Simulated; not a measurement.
# ZrO2 (Cubic zirconia, Fm-3m): optical mode 4 T2g single part against strain, fitted and tested on a withheld row

The database entry behind the starting cell differs from later determinations by our own check (about 0.5 % short), so it need not match the best structure at ambient conditions.

System: ZrO2 (Cubic zirconia, Fm-3m), 2 O and 1 Zr in the cell. From the study “ZrO2 (Cubic zirconia, Fm-3m): modes against biaxial strain in the (001) plane”.

Method: DFT LDA, scalar-relativistic, plane waves, PAW; PAW set soft_1. Settings shared by all rows: cutoff 420 eV, 8×8×8 k-mesh. These are harmonic frequencies at zero temperature: anharmonic shifts, linewidths and thermal expansion are left out. The PAW files were made for PBE; the program adapts parts of them to the functional of the run, but their partial waves stay those of PBE, an approximation that was not tested in this session. Only the zone centre was solved, so an instability at another wavevector cannot show here.

Without the LO-TO term; optical modes are counted from below at rest and tracked from member to member by their patterns, and modes that stay within 0.3 cm⁻¹ of each other stand once; the edges not held and the atoms are relaxed in each cell.

Computed values, one withheld:

| strain (%) | optical mode 4 T2g single part (cm⁻¹) |
| --- | --- |
| -4 | ? |
| -3 | 573.04 |
| -2 | 576.09 |
| -1 | 578.48 |
| 0 | 580.30 |
| 1 | 581.72 |
| 2 | 582.73 |
| 3 | 583.41 |
| 4 | 583.82 |

Choose a law, fit it, and give the withheld optical mode 4 T2g single part (strain = -4 %).

**Law.** A mode that keeps its pattern shifts smoothly with strain, linearly at first; a cubic holds the slope and its change. In symbols, ω = c0 + c1 x + c2 x² + c3 x³, x in %, with optical mode 4 T2g single part in cm⁻¹.

**Fit.** Least squares on 8 rows gives c0 = 580.33, c1 = 1.6142, c2 = -0.23391 and c3 = 0.012247.

| strain (%) | computed | fit | computed − fit |
| --- | --- | --- | --- |
| -3 | 573.04 | 573.052 | -0.012 |
| -2 | 576.09 | 576.068 | 0.022 |
| -1 | 578.48 | 578.470 | 0.010 |
| 0 | 580.30 | 580.330 | -0.030 |
| 1 | 581.72 | 581.723 | -0.003 |
| 2 | 582.73 | 582.721 | 0.009 |
| 3 | 583.41 | 583.398 | 0.012 |
| 4 | 583.82 | 583.828 | -0.008 |

At zero strain the mode shifts by 1.61 cm⁻¹, or 0.278 %, for each percent of strain.

**Prediction.** At strain = -4 % the law predicts 569.347 cm⁻¹. The computed value is 569.20 cm⁻¹, 0.147 below the prediction (under 0.1 % of it). The row lies beyond the fitted rows, so this is an extrapolation. The miss is 9.5 times the rms residual of the fit, 0.016.

Wall times in the study that this comes from, which may hold more runs than are used here (LDA, ZrO2, 3 atoms, k-mesh 8×8×8, cutoff 420 eV), all on 4 threads of Intel Xeon at 2.50GHz (Skylake/Cascade Lake), shared host:

| run | runs | wall time |
| --- | --- | --- |
| cell relaxation | 10 | 4.2 to 19 s each |
| DFPT phonons | 9 | 23 s to 2 min each |

[Hosts, paths, dates, database ids (printed as entryN), source tags and the programs' standing remarks are cut or masked in the printed files.]
